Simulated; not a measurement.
**In_Mg in MgO (Fm-3m): charge-transition levels and formation energies**

Charge states of In_Mg in MgO (Fm-3m), set against the band edges. Model: a cell of 54 host atoms with 1 Mg taken out and 1 In put in.

Calculated with an electronic-structure code; place-levels on r2SCAN runs: charge-transition levels and formation energies with image-charge correction and potential alignment at the atomic sites; PAW set soft_1.

**Measured values to reproduce.**

“Electronic structure of alkaline earth and post-transition metal oxides” (2009, arxiv:0908.1581) quotes from earlier work for MgO, rocksalt (bulk crystal): band gap (literature experimental gap) 7.83 eV [Literature value based on experiment; other listed experimental values range from 7.7 to …].

**1. Starting point**

The cell holds 54 atoms: 26 Mg, 27 O and 1 In. Its edges and angles: a = 8.925 Å, b = 8.925 Å, c = 8.925 Å, α = 60.0°, β = 60.0°, γ = 60.0°. It derives from MgO (space group Fm-3m). Nearest the centre at fractional (0.667, 0.667, 0.333): In51 at 0.00 Å, O28 at 2.10 Å, O44 at 2.10 Å, O32 at 2.10 Å, O34 at 2.10 Å, O46 at 2.10 Å, O50 at 2.10 Å, Mg9 at 2.98 Å.

The host's dielectric constants go in as inputs: 3.24 for the electrons alone, 10.37 with the ions, from a response run on this crystal (DFPT, PBEsol) at that run's own cell.

The cell's shortest repeat is 8.9 Å.

**2. Charge states**

Levels follow from differences of total energies between charge states, each relaxed by itself.

Each atom starts 0.05 Å or so off its site in a random direction: a symmetric start keeps its symmetry, and would miss off-centre moves and Jahn–Teller distortions. Forces are taken at one point at (¼, ¼, ¼). The cell holds 1 electron more than the neutral one, with a uniform background that keeps it neutral on the whole.

The sampling was tested on the host first: at the k-points planned (1x1x1 shifted 0.25 0.25 0.25) its energy lies 0.020 eV an atom from the dense-mesh value, under the bound of 0.02 eV set for this test; that bounds the host's error, not the defect's.

One of the inputs; charge, spin and start change from state to state.

qm1.relax/input.yaml

```yaml
crystal:
  lattice:
    - [0.0, 6.31124291, 6.31124291]
    - [6.31124291, 0.0, 6.31124291]
    - [6.31124291, 6.31124291, 0.0]
  atoms:
    - { symbol: Mg, position: [0.0, 0.0, 0.0] }
    - { symbol: O, position: [0.16666667, 0.16666667, 0.16666667] }
[... 6 atom lines left out ...]
    - { symbol: Mg, position: [0.0, 0.33333333, 0.33333333] }
[... 3 atom lines left out ...]
    - { symbol: Mg, position: [0.0, 0.66666667, 0.0] }
[... 1 atom line left out ...]
    - { symbol: Mg, position: [0.0, 0.66666667, 0.33333333] }
[... 5 atom lines left out ...]
    - { symbol: Mg, position: [0.33333333, 0.0, 0.33333333] }
[... 6 atom lines left out ...]
    - { symbol: O, position: [0.5, 0.5, 0.5] }
[... 1 atom line left out ...]
    - { symbol: O, position: [0.5, 0.5, 0.83333333] }
[... 1 atom line left out ...]
    - { symbol: O, position: [0.5, 0.83333333, 0.16666667] }
    - { symbol: Mg, position: [0.33333333, 0.66666667, 0.33333333] }
    - { symbol: O, position: [0.5, 0.83333333, 0.5] }
    - { symbol: Mg, position: [0.33333333, 0.66666667, 0.66666667] }
[... 1 atom line left out ...]
    - { symbol: Mg, position: [0.66666667, 0.0, 0.0] }
[... 1 atom line left out ...]
    - { symbol: Mg, position: [0.66666667, 0.0, 0.33333333] }
[... 4 atom lines left out ...]
    - { symbol: O, position: [0.83333333, 0.5, 0.16666667] }
    - { symbol: Mg, position: [0.66666667, 0.33333333, 0.33333333] }
    - { symbol: O, position: [0.83333333, 0.5, 0.5] }
    - { symbol: Mg, position: [0.66666667, 0.33333333, 0.66666667] }
[... 1 atom line left out ...]
    - { symbol: Mg, position: [0.66666667, 0.66666667, 0.0] }
    - { symbol: O, position: [0.83333333, 0.83333333, 0.16666667] }
    - { symbol: In, position: [0.66666667, 0.66666667, 0.33333333] }
[... 1 atom line left out ...]
    - { symbol: Mg, position: [0.66666667, 0.66666667, 0.66666667] }
    - { symbol: O, position: [0.83333333, 0.83333333, 0.83333333] }
  host:
    repeats: [3, 3, 3]
    atoms:
      - { symbol: Mg, position: [0.0, 0.0, 0.0] }
      - { symbol: O, position: [0.5, 0.5, 0.5] }
total_charge: -1
basis:
  ecutwfc: 500
  xc_grid: 2
hamiltonian:
  xc: r2scan
  pseudopotentials: { kind: paw, paw: { folder: soft_1 } }
kpoints:
  mp_grid: { grid: [1, 1, 1], shift: [0.25, 0.25, 0.25] }
scf:
  occupations: { method: fixed }
  max_iter: 60
output:
  forces: true
  charged_corrections:
    epsilon: 3.24
    static_epsilon: 10.37
    defect_position: [0.666667, 0.666667, 0.333333]
relax:
  f_tol: 0.02
  max_steps: 80
  random_displacement: { amplitude: 0.05, seed: 8893 }
checkpoint:
  write: "../qm1.relax.run"
  compress: false
  write_wavefunctions: true
  write_every: 100000
```

On the command line:

```console
dft run input.yaml --threads 4 --pin off --max-ram 7536MiB --backend cpu --events-out ev --progress --plain --runs-dir out
```

Defect states can disperse in a cell of this size, so the energy is taken again at a 2×2×2 shifted mesh, on the relaxed structure.

The run of this state that the levels use, under r2SCAN:

qm1.point/input.yaml

```yaml
crystal:
  checkpoint: "../qm1.relax.run"
  host: checkpoint
total_charge: -1
basis:
  ecutwfc: 500
  xc_grid: 2
hamiltonian:
  xc: r2scan
  pseudopotentials: { kind: paw, paw: { folder: soft_1 } }
kpoints:
  mp_grid: { grid: [2, 2, 2], shift: [0.5, 0.5, 0.5] }
scf:
  occupations: { method: fermi_dirac, width: 0.01 }
  max_iter: 60
output:
  forces: true
  eigenvalues: true
  charged_corrections:
    epsilon: 3.24
    static_epsilon: 10.37
    defect_position: [0.666667, 0.666667, 0.333333]
  eigenstates: { localisation: true }
  populations: true
  band_densities: [{ bands: [v1, v1] }, { bands: [c1, c1] }]
  write_density: true
  write_potential: true
  volumetric_format: npy
  elf: true
checkpoint:
  read: "../qm1.relax.run"
  write: "../qm1.point.run"
  compress: false
  write_wavefunctions: false
  write_every: 100000
```

Relaxations under r2SCAN at one point at (¼, ¼, ¼); times on 4 threads of Arm Neoverse V2, shared host:

| charge | moment (μB) | occupations | outcome | steps | largest displacement against the far atoms (Å) | time |
| --- | --- | --- | --- | --- | --- | --- |
| −1 | 0 | fixed | converged | 6 | 0.21 | 59 s |
| 0 | 1 | fixed | converged | 5 | 0.12 | 1.9 min |
| +1 | 0 | fixed | converged | 5 | 0.05 | 50 s |

Single points under r2SCAN at a 2×2×2 shifted mesh; times on 4 threads of Arm Neoverse V2, shared host:

| charge | moment (μB) | occupations | outcome | time |
| --- | --- | --- | --- | --- |
| −1 | 0 | fermi-dirac | converged | 56 s |
| 0 | 1 | fermi-dirac | converged | 2.1 min |
| +1 | 0 | fermi-dirac | converged | 52 s |

Distances (Å) from In51 to the nearest atoms after relaxation with r2SCAN:

| charge | moment (μB) | 1. | 2. | 3. | 4. | 5. | 6. |
| --- | --- | --- | --- | --- | --- | --- | --- |
| −1 | 0 | O 2.32 | O 2.32 | O 2.32 | O 2.32 | O 2.32 | O 2.32 |
| 0 | 1 | O 2.23 | O 2.23 | O 2.23 | O 2.23 | O 2.23 | O 2.23 |
| +1 | 0 | O 2.14 | O 2.14 | O 2.14 | O 2.14 | O 2.14 | O 2.14 |

**3. Placing the levels, r2SCAN**

A charged cell interacts with its images and the background, and its potential has another zero than the host's. place-levels removes the first by a point-charge model, screened by the static dielectric constant since the ions have relaxed around the charge, and the second by comparing potentials at atoms far from the defect.

The host is a run of the defect-free crystal in the same cutoffs, grids and k-points, so that basis and sampling errors cancel in part in the differences. The host is run in a cell of 2 atoms on a matching mesh. Its band edges are searched through the zone by a band path, so the gap is smaller than, or equal to, that on the mesh. Chemical potentials are energies per atom of Mg (hcp) and In (body-centred tetragonal), run with the same functional and cutoff.

levels.point.yaml

```yaml
host:
  run: host.point.run
states: [qm1.point.run, q0_M1.point.run, qp1.point.run]
geometry_from:
  qm1.point.run: qm1.relax.run
  q0_M1.point.run: q0_M1.relax.run
  qp1.point.run: qp1.relax.run
chemical_potentials:
  Mg:
    energy: -1926.407918
    dataset: "<sha256 of the dataset>"
  In:
    energy: -5611.882005
    dataset: <sha256 of the dataset>
epsilon: 3.24
static_epsilon: 10.37
vertical:
  - { from: qm1.point.run, to: qm1.point_neutral.run }
  - { from: qp1.point.run, to: qp1.point_neutral.run }
```

On the command line:

```console
dft place-levels levels.point.yaml -- --threads 4 --pin off --max-ram 7536MiB
```

Numbers of over 12 decimals in the logs are rounded to 6 here.

Log:

```text
[... repeated set-up lines and file paths are left out, and long positions are rounded to six places ...]
(+1/0) 5.197 eV above the valence edge, 0.481 eV under the conduction edge
(0/-1) 5.332 eV above the valence edge, 0.346 eV under the conduction edge
formation energy of charge +1: +1.175 eV with the Fermi level at the valence edge
formation energy of charge 0: +6.372 eV with the Fermi level at the valence edge
formation energy of charge -1: +11.704 eV with the Fermi level at the valence edge
vertical -1 to 0: no energy, since no alignment is typed
  the change from vertical[0].from (qm1.point.run) to vertical[0].to (qm1.point_neutral.run): by its potential at epsilon 3.24 it stands at 0.667 0.667 0.333, with an rms radius of about 2.0 Å (1.2 1.2 1.2 Å across the planes of the cell's vectors); [...]
vertical +1 to 0: no energy, since no alignment is typed
  the change from vertical[1].from (qp1.point.run) to vertical[1].to (qp1.point_neutral.run): by its potential at epsilon 3.24 it stands at 0.667 0.666 0.333, with an rms radius of about 2.6 Å (1.5 1.5 1.5 Å across the planes of the cell's vectors); [...]
  edges by r2scan, gap 5.678 eV; the host is sampled to repeats of 17.85 Å
  the defect's cells are sampled to repeats of 17.85 Å, like sampling
  charge +1: -71146.6933 eV with its correction of +0.589 eV, at epsilon 10.37, aligned at sites: +0.3368 eV, mean over 21 atomic sites at or beyond 4.46 Å from the defect at [0.6667, 0.6667, 0.3333], with -0.000000 for the charge's moments and without [...]
  charge 0: +0.000 eV for its dipole among its images, +0.000 omitted
  charge -1: -71120.7956 eV with its correction of -0.089 eV, at epsilon 10.37, aligned at sites: +0.3407 eV, mean over 21 atomic sites at or beyond 4.46 Å from the defect at [0.6667, 0.6667, 0.3333], with -0.000000 for the charge's moments and without [...]
  of states[2] (qp1.point.run): it parts from the run at its places by a charge that spreads by about 1.5 Å along one vector (1.3 Å or more is wide), by its potential at epsilon 3.24, taken for that of held ions (one typed too small widens it), where the cell [...]
  of states[1] (q0_M1.point.run): its alignment with the host at atomic sites is doubtful: the cell is too small to show whether the defect's potential has decayed: take a larger one; stability_check_not_made
  of states[0] (qm1.point.run): its alignment with the host at atomic sites is doubtful: the cell is too small to show whether the defect's potential has decayed: take a larger one
  of vertical[0].to (qm1.point_neutral.run): stability_check_not_made
  of vertical[1].from (qp1.point.run): it parts from the run at its places by a charge that spreads by about 1.5 Å along one vector (1.3 Å or more is wide), by its potential at epsilon 3.24, taken for that of held ions (one typed too small widens it), where [...]
  of vertical[1].to (qp1.point_neutral.run): its moments are held at its close (magnetization.spin_locking), by a field of 0.230 eV a Bohr magneton, and its energy and levels are of the state that this holds: a run that lets them go can end lower; [...]
```

Run time: 0.27 s. Hardware: 4 threads of Arm Neoverse V2, shared host.

Levels between the charges placed, in eV above the valence top:

|  | gap (eV) | (+1/0) | (0/−1) |
| --- | --- | --- | --- |
| r2SCAN | 5.68 | 5.20 | 5.33 |

Corrections by state:

| charge | moment (μB) | image terms and alignment (eV) | band filling (eV) | ε used | over the lowest of its charge, as the program ranks them, band filling apart (eV) |
| --- | --- | --- | --- | --- | --- |
| +1 | 0.0 | 0.589 | - | 10.37 | 0.000 |
| 0 | 1.0 | 0.000 | - | - | 0.000 |
| −1 | 0.0 | -0.089 | - | 10.37 | 0.000 |

The charged structures listed were also run neutral, and place-levels reads from each pair, by the potential or the spins, how wide the charge is by which they differ; that can be the carrier of either run.

| charge | rms radius (Å) | spread where it is widest against the cell (Å) | wide from (Å) | reading |
| --- | --- | --- | --- | --- |
| +1 | 2.6 | 1.51 | 1.26 | wide |
| −1 | 2.0 | 1.18 | 1.26 | narrow |

The neutral runs of these pairs need not share the spin of the lowest neutral state, and very wide values only mean spread over the cell.

From the program's caveats on the states, each cut to its opening words:

- charge +1: it parts from the run at its places by a charge that spreads by about 1.5 Å along one vector (1.3 Å or more is wide), by its potential at epsilon 3.24, taken [...]
- charge +1, 0 (1 μB), −1: its alignment with the host at atomic sites is doubtful: the cell is too small to show whether the defect's potential has decayed: take a larger one
- charge 0 (1 μB): flagged: stability check not made

The host's formation energy from the elements is -2.963 eV per atom; it sets how far the chemical potentials can move.

Limit set by the element alone; other compounds of these elements are not counted. Chemical potentials from the elements' reference states: Mg 0.00 eV, O -5.93 eV, In 0.00 eV. Formation energies (Mg-rich), with the Fermi level at the valence top and at the conduction bottom (gap 5.68 eV):

| charge | at valence top (eV) | at conduction bottom (eV) | correction included (eV) |
| --- | --- | --- | --- |
| +1 | 1.17 | 6.85 | 0.59 |
| 0 | 6.37 | 6.37 | 0.00 |
| −1 | 11.70 | 6.03 | -0.09 |

| Fermi level (eV) | lowest formation energy (eV) |
| --- | --- |
| 0.00 | 1.17 |
| 0.52 | 1.69 |
| 1.03 | 2.21 |
| 1.55 | 2.72 |
| 2.06 | 3.24 |
| 2.58 | 3.75 |
| 3.10 | 4.27 |
| 3.61 | 4.79 |
| 4.13 | 5.31 |
| 4.65 | 5.82 |
| 5.16 | 6.34 |
| 5.68 | 6.03 |

Limit set by the element alone; other compounds of these elements are not counted. Chemical potentials from the elements' reference states: O 0.00 eV, Mg -5.93 eV, In 0.00 eV. Formation energies (O-rich), with the Fermi level at the valence top and at the conduction bottom (gap 5.68 eV):

| charge | at valence top (eV) | at conduction bottom (eV) | correction included (eV) |
| --- | --- | --- | --- |
| +1 | -4.75 | 0.93 | 0.59 |
| 0 | 0.45 | 0.45 | 0.00 |
| −1 | 5.78 | 0.10 | -0.09 |

(Fermi level (eV), lowest formation energy (eV)): (0.00, -4.75), (0.52, -4.23), (1.03, -3.72), (1.55, -3.20), (2.06, -2.69), (2.58, -2.17), (3.10, -1.65), (3.61, -1.14), (4.13, -0.62), (4.65, -0.10), (5.16, 0.41), (5.68, 0.10)

**4. Effect of the sampling**

The relaxations' own energies give the levels at their sampling, for comparison.

levels.relax_mesh.yaml

```yaml
host:
  run: host.relax.run
states: [qm1.relax.run, q0_M1.relax.run, qp1.relax.run]
chemical_potentials:
  Mg:
    energy: -1926.407918
    dataset: "<sha256 of the dataset>"
  In:
    energy: -5611.882005
    dataset: <sha256 of the dataset>
```

On the command line:

```console
dft place-levels levels.relax_mesh.yaml -- --threads 4 --pin off --max-ram 7536MiB
```

Log:

```text
(+1/0) 4.941 eV above the valence edge, 0.718 eV under the conduction edge
(0/-1) 5.145 eV above the valence edge, 0.514 eV under the conduction edge
formation energy of charge +1: +1.235 eV with the Fermi level at the valence edge
formation energy of charge 0: +6.176 eV with the Fermi level at the valence edge
formation energy of charge -1: +11.321 eV with the Fermi level at the valence edge
  edges by r2scan, gap 5.659 eV; the host is sampled to repeats of 8.93 Å
[... the lines on each state left out ...]
```

Run time: 0.09 s. Hardware: 4 threads.

Levels between neighbouring charges, in eV above the valence top:

|  | gap (eV) | (+1/0) | (0/−1) |
| --- | --- | --- | --- |
| one point at (¼, ¼, ¼) | 5.66 | 4.94 | 5.14 |
| a 2×2×2 shifted mesh | 5.68 | 5.20 | 5.33 |

Going from one point at (¼, ¼, ¼) to a 2×2×2 shifted mesh moves the levels that carry no band-filling term by up to 0.26 eV and formation energies against the elements by up to 0.38 eV.

**5. Results**

| Quantity | Value |
| --- | --- |
| gap of the host | 5.68 eV (r2SCAN) |
| level (plus 1/0) | 5.20 eV above the valence top |
| level (0/minus 1) | 5.33 eV above the valence top |
| lowest of the charges placed, just above the valence top (0.02 eV) | +1 |
| lowest of the charges placed, just below the conduction bottom (0.02 eV) | −1 |
| lowest formation energy at mid-gap of the charges run, Mg-rich | 4.01 eV |
| lowest formation energy at mid-gap of the charges run, O-rich | -1.91 eV |

In words: Of the charges placed (−1, 0 and +1), the lowest changes at 5.20 eV (+1/0) and 5.33 eV (0/−1) above the valence top, in a gap of 5.68 eV. (+1/0) lies nearer to a band edge than the share of the finite-size correction in it (0.59 eV), and that correction holds for a localised charge alone. Charges above +1 and below −1 were not placed, so these runs say nothing of levels that involve them. States placed: +1 at 0 μB; 0 at 1 μB; −1 at 0 μB. Other spin states or structures, where not listed, weren't placed. In is taken at its element; compounds, which aren't counted here, bound the chemical potentials and would shift these formation energies. Going from one point at (¼, ¼, ¼) to a 2×2×2 shifted mesh moves the levels that carry no band-filling term by up to 0.26 eV and formation energies against the elements by up to 0.38 eV. The program doubts the alignment of potentials for at least one state, a sign that the cell is small. Limits: the images are only 8.9 Å apart; r2SCAN makes the gap too small and tends to spread out bound carriers; where a gas molecule sets a chemical potential or the host's formation energy, its binding is uncorrected; spin–orbit coupling, which can matter with heavy atoms, is left out; force components of up to 0.37 eV/Å remain in a run at the final settings.

Computed beside measured:

| quantity | measured | r2SCAN |
| --- | --- | --- |
| band gap (least gap of the host) (eV) | 7.83 | 5.68 (-2.15 eV) |

Measured values from arxiv:0908.1581 (2009).

Verdict: The band gap is off by -2.15 eV: a clear miss. Local and semilocal functionals usually give gaps below the measured ones. Zero-point and thermal motion shift the measured gap.

[Logs are printed without paths, hosts, clocks, repeated set-up lines and the standing remarks that a program may print on its own settings, such as how far it seeks lower states.]

[Hosts, paths, dates, database ids (printed as entryN), source tags and the programs' standing remarks are cut or masked in the printed files.]

[Where a table of states has a column of steps, it counts the stored structures, which are thinned; the runs took as many ionic steps or more.]

[A defect's name tells the site on which it was built; relaxed atoms can leave that site.]

[For some hosts the program warned that the k-mesh of the response run may be too coarse for force constants and the static dielectric constant; such warnings are not shown here.]
